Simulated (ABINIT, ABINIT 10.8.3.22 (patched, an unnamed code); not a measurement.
# How the form of the self-energy moves the gap of LiBH4 (F-43m)

How much does the gap of LiBH4 (F-43m) depend on the approximation to the self-energy?

Program: ABINIT 10.8.3.22 (patched build). Level of theory: PBEsol and many-body steps on it, plane waves. Results are calculated unless marked as measured.

## (1) Starting point

It takes space group F-43m (No. 216, cubic). The conventional cell has a = 5.711 Å, b = 5.711 Å, c = 5.711 Å, α = 90.00°, β = 90.00°, γ = 90.00°. Nearest to Li lie 12 H at 2.37 Å. Nearest to B lie 4 H at 1.22 Å. Nearest to H lie 1 B at 1.22 Å. Farther neighbours are not listed.

The cell and positions are those that the Materials Project relaxed with its own functionals (PBE, PBE+U or r2SCAN), kept fixed.

## (2) Empty states on the mesh, 4×4×4 mesh, 157 bands

This step: ABINIT 10.8.3.22 (patched build); DFT, PBEsol, plane waves, norm-conserving pseudopotentials.

The sums over transitions need many empty states on a uniform mesh; this step solves for them.

Input file run.abi:

```
acell 3*1.0 Angstrom
rprim 
  0.000000000000 2.855319000000 2.855319000000
  2.855319000000 0.000000000000 2.855319000000
  2.855319000000 2.855319000000 -0.000000000000
ntypat 3
znucl 3 5 1
natom 6
typat 1 2 3 3 3 3
xred 
  0.000000000000 0.000000000000 0.000000000000
  0.500000000000 0.500000000000 0.500000000000
  0.376786667500 0.376786667500 0.376786667500
  0.869639997500 0.376786667500 0.376786667500
  0.376786667500 0.376786667500 0.869639997500
  0.376786667500 0.869639997500 0.376786667500
pp_dirpath "pseudos"
pseudos "Li.upf, B.upf, H.upf"
ecut 34
ngkpt 4 4 4
nshiftk 1
shiftk 0 0 0
kptopt 1
chksymbreak 0
iscf -2
irdden 1
istwfk *1
nband 157
nbdbuf 14
tolwfr 1e-09
nstep 60
prtvol 0
indata_prefix "in"
outdata_prefix "out"
tmpdata_prefix "tmp"
```

Launch:

```sh
$ abinit run.abi > log
```

Numbers of over 12 decimals in the logs are rounded to 6 here.

Log:

```text
.Version 10.8.3.22 of ABINIT. v10.8.2 released Aug 2026.

 Symmetries : space group F-4 3 m (#216); Bravais cF (face-center cubic)
[... echo of the input left out ...]
== DATASET  1 ==================================================================
-   mpi_nproc: 1, omp_nthreads: -1 (-1 if OMP is not activated)

--- !DatasetInfo
iteration_state: {dtset: 1, }
dimensions: {natom: 6, nkpt: 8, mband: 157, nsppol: 1, nspinor: 1, nspden: 1, mpw: 2996, }
cutoff_energies: {ecut:  34.0, pawecutdg:  -1.0, }
[...]
3.84443    3.89112    3.89112    3.89112    4.05679    4.05679    4.16467    4.21194
   4.21194    4.21194    4.25436    4.25436    4.25436    4.27851    4.32857    4.32932
   4.33094    4.33449    4.34123    4.34347    4.34440
 prteigrs : prtvol=0 or 1, do not print more k-points.

== END DATASET(S) ==============================================================
================================================================================

 -outvars: echo values of variables after computation  --------
            nband         157
             nkpt           8
          spgroup         216
 [... the other variables as echoed above ...]

 Calculation completed.
```

Wall time 97 s (1 MPI rank of Arm Neoverse V2, shared host); peak memory 0.13 GiB.

Numbers from this step:

* gap: 5.992 eV
* k of the valence top: 0, 0, 0
* k of the conduction bottom: 0.5, 0, 0
* least direct gap: 6.297 eV
* k points computed: 8
* lowest point of the top converged band, above the valence top: 113.4688 eV

On this mesh the gap is 5.992 eV.

The density comes from a self-consistent run that is not shown.

## (3) Screening, 4×4×4 mesh, 61 bands, screening to 141.5 eV

The RPA dielectric matrix is built and inverted for each q.

This step: RPA screening on PBEsol, plane waves, norm-conserving pseudopotentials.

Edit run.abi of step 2 so:

```diff
@@ -24,10 +24,11 @@
 chksymbreak 0
-iscf -2
-irdden 1
 istwfk *1
-nband 157
-nbdbuf 14
-tolwfr 1e-09
-nstep 60
-prtvol 0
+occopt 1
+irdwfk 1
+optdriver 3
+nband 61
+ecuteps 5.2
+inclvkb 2
+awtr 1
+symchi 1
 indata_prefix "in"
```

Launch:

```sh
$ abinit run.abi > log
```

Log:

```text
.Version 10.8.3.22 of ABINIT. v10.8.2 released Aug 2026.

 Symmetries : space group F-4 3 m (#216); Bravais cF (face-center cubic)
[... echo of the input left out ...]
== DATASET  1 ==================================================================
-   mpi_nproc: 1, omp_nthreads: -1 (-1 if OMP is not activated)

--- !DatasetInfo
iteration_state: {dtset: 1, }
dimensions: {natom: 6, nkpt: 8, mband: 61, nsppol: 1, nspinor: 1, nspden: 1, mpw: 2996, }
cutoff_energies: {ecut:  34.0, pawecutdg:  -1.0, }
electrons: {nelect:   1.00000000E+01, charge:   0.00000000E+00, occopt:   1.00000000E+00, tsmear:   1.00000000E-02, }

 SCREENING: Calculation of the susceptibility and dielectric matrices

 Based on a program developped by R.W. Godby, V. Olevano, G. Onida, and L. Reining.
 Incorporated in ABINIT by V. Olevano, G.-M. Rignanese, and M. Torrent.
.Using double precision arithmetic ; gwpc =  8

[... cell and pseudopotentials left out ...]
--------------------------------------------------------------------------------

 ==== K-mesh for the wavefunctions ====
 Number of points in the irreducible wedge :     8
[... list of points left out ...]
 Together with 24 symmetry operations and time-reversal symmetry
 yields    64 points in the full Brillouin Zone.

 ==== Q-mesh for the screening function ====
 Number of points in the irreducible wedge :     8
[... list of points left out ...]
 Together with 24 symmetry operations and time-reversal symmetry
 yields    64 points in the full Brillouin Zone.

 setmesh: FFT mesh size selected  =    27x   27x   27
          total number of points  =        19683

 vcoul_init : cutoff-mode = AUXILIARY_FUNCTION
 q-points for optical limit:   1
     1)      0.000010    0.000020    0.000030

- screening: taking advantage of time-reversal symmetry
- Maximum band index for partially occupied states nbvw = 5
- Remaining bands to be divided among processors   nbcw = 56
- Number of bands treated by each node ~56

 Number of electrons calculated from density =   10.0000; Expected =   10.0000
 average of density, n =  0.031828
 r_s =    1.9575
 omega_plasma =   17.2092 [eV]

 calculating chi0 at frequencies [eV] :
  1    0.000000E+00    0.000000E+00
  2    0.000000E+00    1.720919E+01

--------------------------------------------------------------------------------
  q-point number  1        q = ( 0.000000, 0.000000, 0.000000) [r.l.u.]
--------------------------------------------------------------------------------
[... chi0 elements left out ...]
 For q-point:  0.000010 0.000020 0.000030
  dielectric constant =   2.8962
  dielectric constant without local fields =   3.2688

  Average fulfillment of the sum rule on Im[epsilon] for q-point    1 :     74.46  [%]
[... wings left out ...]
  q-point number  2        q = ( 0.250000, 0.000000, 0.000000) [r.l.u.]
--------------------------------------------------------------------------------
[... chi0 elements left out ...]
  Average fulfillment of the sum rule on Im[epsilon] for q-point    2 :     85.57  [%]

 [... 6 further q-points ...]
```

Run time: 15 s. Hardware: 1 MPI rank; peak memory 0.24 GiB.

Numbers from this step:

| Item | Value |
| --- | --- |
| ε∞ with local fields, on this mesh, along the program's q direction | 2.896 |
| the same without local fields | 3.269 |
| plasma frequency | 17.21 eV |
| plane waves in the screening matrix | 169 |

Local fields lower ε∞ by 11 %. On a Γ-centred mesh this coarse the value itself is usually too large, while a short band sum pulls it down.

## (4) G0W0, Godby-Needs plasmon pole

The self-energy is evaluated for the states that the input lists, and the levels follow from it, in one-shot runs by the linearised quasiparticle equation.

This step: G0W0 on PBEsol, plane waves, norm-conserving pseudopotentials.

Edit run.abi of step 3 so:

```diff
@@ -27,8 +27,17 @@
 irdwfk 1
-optdriver 3
+optdriver 4
 nband 61
+gwcalctyp 0
+ecutsigx 34
+symsigma 1
+nkptgw 2
+kptgw 
+  0.0000000000 0.0000000000 0.0000000000
+  0.5000000000 0.0000000000 0.0000000000
+bdgw 
+  3 9
+  4 8
 ecuteps 5.2
-inclvkb 2
-awtr 1
-symchi 1
+irdscr 1
+ppmodel 1
 indata_prefix "in"
```

Launch:

```sh
$ abinit run.abi > log
```

Log:

```text
.Version 10.8.3.22 of ABINIT. v10.8.2 released Aug 2026.

 Symmetries : space group F-4 3 m (#216); Bravais cF (face-center cubic)
[... echo of the input left out ...]
== DATASET  1 ==================================================================
-   mpi_nproc: 1, omp_nthreads: -1 (-1 if OMP is not activated)

--- !DatasetInfo
iteration_state: {dtset: 1, }
dimensions: {natom: 6, nkpt: 8, mband: 61, nsppol: 1, nspinor: 1, nspden: 1, mpw: 2996, }
cutoff_energies: {ecut:  34.0, pawecutdg:  -1.0, }
electrons: {nelect:   1.00000000E+01, charge:   0.00000000E+00, occopt:   1.00000000E+00, tsmear:   1.00000000E-02, }

 SIGMA: Calculation of the GW corrections

 Based on a program developped by R.W. Godby, V. Olevano, G. Onida, and L. Reining.
 Incorporated in ABINIT by V. Olevano, G.-M. Rignanese, and M. Torrent.
.Using double precision arithmetic ; gwpc =  8

[... cell and pseudopotentials left out ...]
--------------------------------------------------------------------------------

 ==== K-mesh for the wavefunctions ====
 Number of points in the irreducible wedge :     8
[... list of points left out ...]
 Together with 24 symmetry operations and time-reversal symmetry
 yields    64 points in the full Brillouin Zone.

 ==== Q-mesh for screening function ====
 Number of points in the irreducible wedge :     8
[... list of points left out ...]
 Together with 24 symmetry operations and time-reversal symmetry
 yields    64 points in the full Brillouin Zone.

 vcoul_init : cutoff-mode = AUXILIARY_FUNCTION
 q-points for optical limit:   1
     1)      0.000010    0.000020    0.000030
 setmesh: FFT mesh size selected  =    45x   45x   45
          total number of points  =        91125

 Number of electrons calculated from density =   10.0000; Expected =   10.0000
 average of density, n =  0.031828
 r_s =    1.9575
 omega_plasma =   17.2092 [eV]

 === KS Band Gaps ===
  >>>> For spin  1
   Minimum direct gap =   6.2975 [eV], located at k-point      :   0.5000  0.0000  0.0000
   Fundamental gap    =   5.9924 [eV], Top of valence bands at :   0.0000  0.0000  0.0000
                                       Bottom of conduction at :   0.5000  0.0000  0.0000
 SIGMA fundamental parameters:
 PLASMON POLE MODEL  1
 number of plane-waves for SigmaX                 2975
 number of plane-waves for SigmaC and W            169
 number of plane-waves for wavefunctions          2975
 number of bands                                    61
 number of independent spin polarizations            1
 number of spinorial components                      1
 number of k-points in IBZ                           8
 number of q-points in IBZ                           8
 number of symmetry operations                      24
 number of k-points in BZ                           64
 number of q-points in BZ                           64
 number of frequencies for dSigma/dE                 9
 frequency step for dSigma/dE [eV]                0.25
 number of omega for Sigma on real axis              0
 max omega for Sigma on real axis  [eV]           0.00
 zcut for avoiding poles [eV]                     0.10

 EPSILON^-1 parameters (SCR file):
 dimension of the eps^-1 matrix on file            169
 dimension of the eps^-1 matrix used               169
 number of plane-waves for wavefunctions          2975
 number of bands                                    61
 number of q-points in IBZ                           8
 number of frequencies                               2
 number of real frequencies                          1
 number of imag frequencies                          1

 matrix elements of self-energy operator (all in [eV])

 Perturbative Calculation

--- !SelfEnergy_ee
iteration_state: {dtset: 1, }
kpoint     : [   0.000,    0.000,    0.000, ]
spin       : 1
KS_gap     :    7.219
QP_gap     :    9.838
Delta_QP_KS:    2.620
data: !SigmaeeData |
     Band     E0 <VxcDFT>   SigX SigC(E0)      Z dSigC/dE  Sig(E)    E-E0       E
        3  -1.929 -12.774 -16.783   2.201   0.797  -0.254 -14.216  -1.442  -3.371
        4  -1.929 -12.774 -16.783   2.201   0.797  -0.254 -14.216  -1.442  -3.371
        5  -1.929 -12.774 -16.783   2.201   0.797  -0.254 -14.216  -1.442  -3.371
        6   5.290  -9.998  -5.046  -3.518   0.822  -0.217  -8.820   1.178   6.468
        7   6.874  -8.805  -3.908  -3.385   0.834  -0.199  -7.544   1.261   8.134
        8   6.874  -8.805  -3.908  -3.385   0.834  -0.199  -7.544   1.261   8.134
[...]
--- !SelfEnergy_ee
iteration_state: {dtset: 1, }
kpoint     : [   0.500,    0.000,    0.000, ]
spin       : 1
KS_gap     :    6.297
QP_gap     :    8.789
Delta_QP_KS:    2.491
data: !SigmaeeData |
     Band     E0 <VxcDFT>   SigX SigC(E0)      Z dSigC/dE  Sig(E)    E-E0       E
[...]
6   4.063  -8.521  -4.170  -3.134   0.838  -0.193  -7.501   1.019   5.083
        7   6.420  -7.795  -3.007  -3.381   0.841  -0.189  -6.611   1.183   7.604
        8   6.420  -7.795  -3.007  -3.381   0.841  -0.189  -6.611   1.183   7.604

== END DATASET(S) ==============================================================
================================================================================

 -outvars: echo values of variables after computation  --------
           etotal      0.0000000000E+00
            nband          61
             nkpt           8
          spgroup         216
 [... the other variables as echoed above ...]

 Calculation completed.
```

Run time: 11 s. Hardware: 1 MPI rank; peak memory 0.25 GiB.

This step gave:

```
G0W0 gap on the points computed              : 8.454 eV
starting gap on the mesh                     : 5.992 eV
k of the valence top                         : 0, 0, 0
k of the conduction bottom                   : 0.5, 0, 0
Z at the valence top                         : 0.797
Z at the conduction bottom                   : 0.838
least direct G0W0 gap on the computed points : 8.789 eV
```

The gap on the mesh goes from 5.99 eV to 8.45 eV, a correction of +2.46 eV.

## (5) G0W0, Engel-Farid plasmon pole

Edit run.abi of step 4 so:

```diff
@@ -41,3 +41,3 @@
 irdscr 1
-ppmodel 1
+ppmodel 4
 indata_prefix "in"
```

Launch:

```sh
$ abinit run.abi > log
```

Log:

```text
.Version 10.8.3.22 of ABINIT. v10.8.2 released Aug 2026.

 Symmetries : space group F-4 3 m (#216); Bravais cF (face-center cubic)
[... echo of the input left out ...]
== DATASET  1 ==================================================================
-   mpi_nproc: 1, omp_nthreads: -1 (-1 if OMP is not activated)

--- !DatasetInfo
iteration_state: {dtset: 1, }
dimensions: {natom: 6, nkpt: 8, mband: 61, nsppol: 1, nspinor: 1, nspden: 1, mpw: 2996, }
cutoff_energies: {ecut:  34.0, pawecutdg:  -1.0, }
electrons: {nelect:   1.00000000E+01, charge:   0.00000000E+00, occopt:   1.00000000E+00, tsmear:   1.00000000E-02, }

 SIGMA: Calculation of the GW corrections

 Based on a program developped by R.W. Godby, V. Olevano, G. Onida, and L. Reining.
 Incorporated in ABINIT by V. Olevano, G.-M. Rignanese, and M. Torrent.
.Using double precision arithmetic ; gwpc =  8

[... cell and pseudopotentials left out ...]
--------------------------------------------------------------------------------

 ==== K-mesh for the wavefunctions ====
 Number of points in the irreducible wedge :     8
[... list of points left out ...]
 Together with 24 symmetry operations and time-reversal symmetry
 yields    64 points in the full Brillouin Zone.

 ==== Q-mesh for screening function ====
 Number of points in the irreducible wedge :     8
[... list of points left out ...]
 Together with 24 symmetry operations and time-reversal symmetry
 yields    64 points in the full Brillouin Zone.

 vcoul_init : cutoff-mode = AUXILIARY_FUNCTION
 q-points for optical limit:   1
     1)      0.000010    0.000020    0.000030
 setmesh: FFT mesh size selected  =    45x   45x   45
          total number of points  =        91125

 Number of electrons calculated from density =   10.0000; Expected =   10.0000
[...]
number of omega for Sigma on real axis              0
 max omega for Sigma on real axis  [eV]           0.00
 zcut for avoiding poles [eV]                     0.10

 EPSILON^-1 parameters (SCR file):
 dimension of the eps^-1 matrix on file            169
 dimension of the eps^-1 matrix used               169
 number of plane-waves for wavefunctions          2975
 number of bands                                    61
 number of q-points in IBZ                           8
 number of frequencies                               2
 number of real frequencies                          1
 number of imag frequencies                          1

 matrix elements of self-energy operator (all in [eV])

 Perturbative Calculation

--- !SelfEnergy_ee
iteration_state: {dtset: 1, }
kpoint     : [   0.000,    0.000,    0.000, ]
spin       : 1
KS_gap     :    7.219
QP_gap     :    9.937
Delta_QP_KS:    2.718
data: !SigmaeeData |
     Band     E0 <VxcDFT>   SigX SigC(E0)      Z dSigC/dE  Sig(E)    E-E0       E
        3  -1.929 -12.774 -16.783   2.001   0.810  -0.235 -14.400  -1.626  -3.555
        4  -1.929 -12.774 -16.783   2.001   0.810  -0.235 -14.400  -1.626  -3.555
        5  -1.929 -12.774 -16.783   2.001   0.810  -0.235 -14.400  -1.626  -3.555
[...]
--- !SelfEnergy_ee
iteration_state: {dtset: 1, }
kpoint     : [   0.500,    0.000,    0.000, ]
spin       : 1
KS_gap     :    6.297
QP_gap     :    8.888
Delta_QP_KS:    2.590
data: !SigmaeeData |
     Band     E0 <VxcDFT>   SigX SigC(E0)      Z dSigC/dE  Sig(E)    E-E0       E
[...]
7   6.420  -7.795  -3.007  -3.477   0.851  -0.175  -6.680   1.115   7.535
        8   6.420  -7.795  -3.007  -3.477   0.851  -0.175  -6.680   1.115   7.535

== END DATASET(S) ==============================================================
================================================================================

 -outvars: echo values of variables after computation  --------
           etotal      0.0000000000E+00
            nband          61
             nkpt           8
          spgroup         216
 [... the other variables as echoed above ...]

 Calculation completed.
```

Elapsed: 5.4 s, on 1 MPI rank; peak memory 0.25 GiB.

Numbers from this step:

```
G0W0 gap on the points computed              : 8.55 eV
starting gap on the mesh                     : 5.992 eV
k of the valence top                         : 0, 0, 0
k of the conduction bottom                   : 0.5, 0, 0
Z at the valence top                         : 0.81
Z at the conduction bottom                   : 0.848
least direct G0W0 gap on the computed points : 8.887 eV
```

Against G0W0 in ABINIT (4×4×4 mesh, 61 bands, screening to 141.5 eV, Godby-Needs plasmon pole), the gap moves by +0.096 eV.

## (6) G0W0, von der Linden-Horsch plasmon pole

Edit run.abi of step 5 so:

```diff
@@ -41,3 +41,3 @@
 irdscr 1
-ppmodel 4
+ppmodel 3
 indata_prefix "in"
```

Launch:

```sh
$ abinit run.abi > log
```

Log:

```text
.Version 10.8.3.22 of ABINIT. v10.8.2 released Aug 2026.

 Symmetries : space group F-4 3 m (#216); Bravais cF (face-center cubic)
[... echo of the input left out ...]
== DATASET  1 ==================================================================
-   mpi_nproc: 1, omp_nthreads: -1 (-1 if OMP is not activated)

--- !DatasetInfo
iteration_state: {dtset: 1, }
dimensions: {natom: 6, nkpt: 8, mband: 61, nsppol: 1, nspinor: 1, nspden: 1, mpw: 2996, }
cutoff_energies: {ecut:  34.0, pawecutdg:  -1.0, }
[...]
Band     E0 <VxcDFT>   SigX SigC(E0)      Z dSigC/dE  Sig(E)    E-E0       E
[...]
7   6.420  -7.795  -3.007  -3.622   0.880  -0.136  -6.768   1.027   7.447
        8   6.420  -7.795  -3.007  -3.622   0.880  -0.136  -6.768   1.027   7.447

== END DATASET(S) ==============================================================
================================================================================

 -outvars: echo values of variables after computation  --------
           etotal      0.0000000000E+00
            nband          61
             nkpt           8
          spgroup         216
 [... the other variables as echoed above ...]

 Calculation completed.
```

The job ended after 5.4 s (1 MPI rank; peak memory 0.25 GiB).

This step gave:

- G0W0 gap on the points computed: 8.567 eV
- starting gap on the mesh: 5.992 eV
- k of the valence top: 0, 0, 0
- k of the conduction bottom: 0.5, 0, 0
- least direct G0W0 gap on the computed points: 8.917 eV

Against G0W0 in ABINIT (4×4×4 mesh, 61 bands, screening to 141.5 eV, Godby-Needs plasmon pole), the gap moves by +0.113 eV.

(Part 1 of 2 ends here.)

[Paths, hosts, dates, memory and timing lines, banners, echoed tables and standing remarks are left out of the program output.]

[Logs are printed without paths, hosts, clocks, repeated set-up lines and the standing remarks that a program may print on its own settings, such as how far it seeks lower states.]

[Runs of the session that timed out or met a known fault of the program may be left out.]

[Hosts, paths, dates, database ids (printed as entryN), source tags and the programs' standing remarks are cut or masked in the printed files.]

[G0W0 gaps are taken among the corrected bands and points alone; a level outside them can change the order at an edge.]

[Where the unnamed code stands beside ABINIT at settings called matched, ABINIT's density can come from a denser mesh and the files from another edition; pairs whose starting gaps differed by over 0.03 eV were left out, so agreement reads better than it is.]
